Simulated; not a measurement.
# Re (P6_3/mmc, 2 atoms in the cell): free strain along a against strain, fitted and tested on a withheld row

System: Re (P6_3/mmc, 2 atoms in the cell), 2 Re in the cell. From the study “Re (P6_3/mmc, 2 atoms in the cell) under uniaxial strain along c”.

Method: DFT LDA, scalar-relativistic, plane waves, PAW; PAW set soft_1. Settings shared by all rows: cutoff 420 eV. Spin-orbit coupling is left out, which can matter for the heavy elements here. The PAW files were made for PBE; the program adapts parts of them to the functional of the run, but their partial waves stay those of PBE, an approximation that was not tested in this session. Only the zone centre was solved, so an instability at another wavevector cannot show here.

Stress is positive in compression; energies are extrapolated to zero smearing, and E0 is that at rest; the edges not held and the atoms are relaxed in each cell; all runs use 18×18×12 k points and Methfessel-Paxton smearing of 0.2 eV.

Results; the value marked ? is withheld:

| strain (%) | free strain along a (%) |
| --- | --- |
| -4 | 1.202 |
| -3 | 0.873 |
| -2 | 0.560 |
| -1 | 0.268 |
| 0 | 0.000 |
| 1 | -0.245 |
| 2 | ? |
| 3 | -0.662 |
| 4 | -0.856 |

Fit the rows given and predict the free strain along a at strain = 2 %.

**Law.** A free edge answers a strain in proportion at first, so a cubic holds the ratio and its change. In symbols, y = c0 + c1 x + c2 x² + c3 x³, both in %, with free strain along a in %.

**Fit.** Least squares on 8 rows gives c0 = 0.0025898, c1 = -0.25558, c2 = 0.010846 and c3 = -9.4904e-5.

| strain (%) | computed | fit | computed − fit |
| --- | --- | --- | --- |
| -4 | 1.202 | 1.2045 | -0.0025 |
| -3 | 0.873 | 0.8695 | 0.0035 |
| -2 | 0.560 | 0.5579 | 0.0021 |
| -1 | 0.268 | 0.2691 | -0.0011 |
| 0 | 0.000 | 0.0026 | -0.0026 |
| 1 | -0.245 | -0.2422 | -0.0028 |
| 3 | -0.662 | -0.6691 | 0.0071 |
| 4 | -0.856 | -0.8523 | -0.0037 |

At zero strain the ratio is −c1 = 0.256, the Poisson ratio for this pair of directions.

**Prediction.** At strain = 2 % the law predicts -0.4659 %. The computed value is -0.462 %, 0.0039 above the prediction (0.8 % of it). The row lies between fitted rows, so this is an interpolation. The miss is about equal to the rms residual of the fit, 0.0036.

Wall times in the study that this comes from, which may hold more runs than are used here (LDA, Re, 2 atoms, cutoff 420 eV), all on 4 threads of AMD EPYC (Zen 3), shared host:

| run | k-mesh | runs | wall time |
| --- | --- | --- | --- |
| cell relaxation | 9×9×4 | 1 | 11 s |
| cell relaxation | 18×18×10 | 1 | 33 s |
| cell relaxation | 18×18×12 | 9 | 34 to 80 s each |
| DFPT phonons | 18×18×12 | 9 | 52 s to 1.8 min each |

[Hosts, paths, dates, database ids (printed as entryN), source tags and the programs' standing remarks are cut or masked in the printed files.]
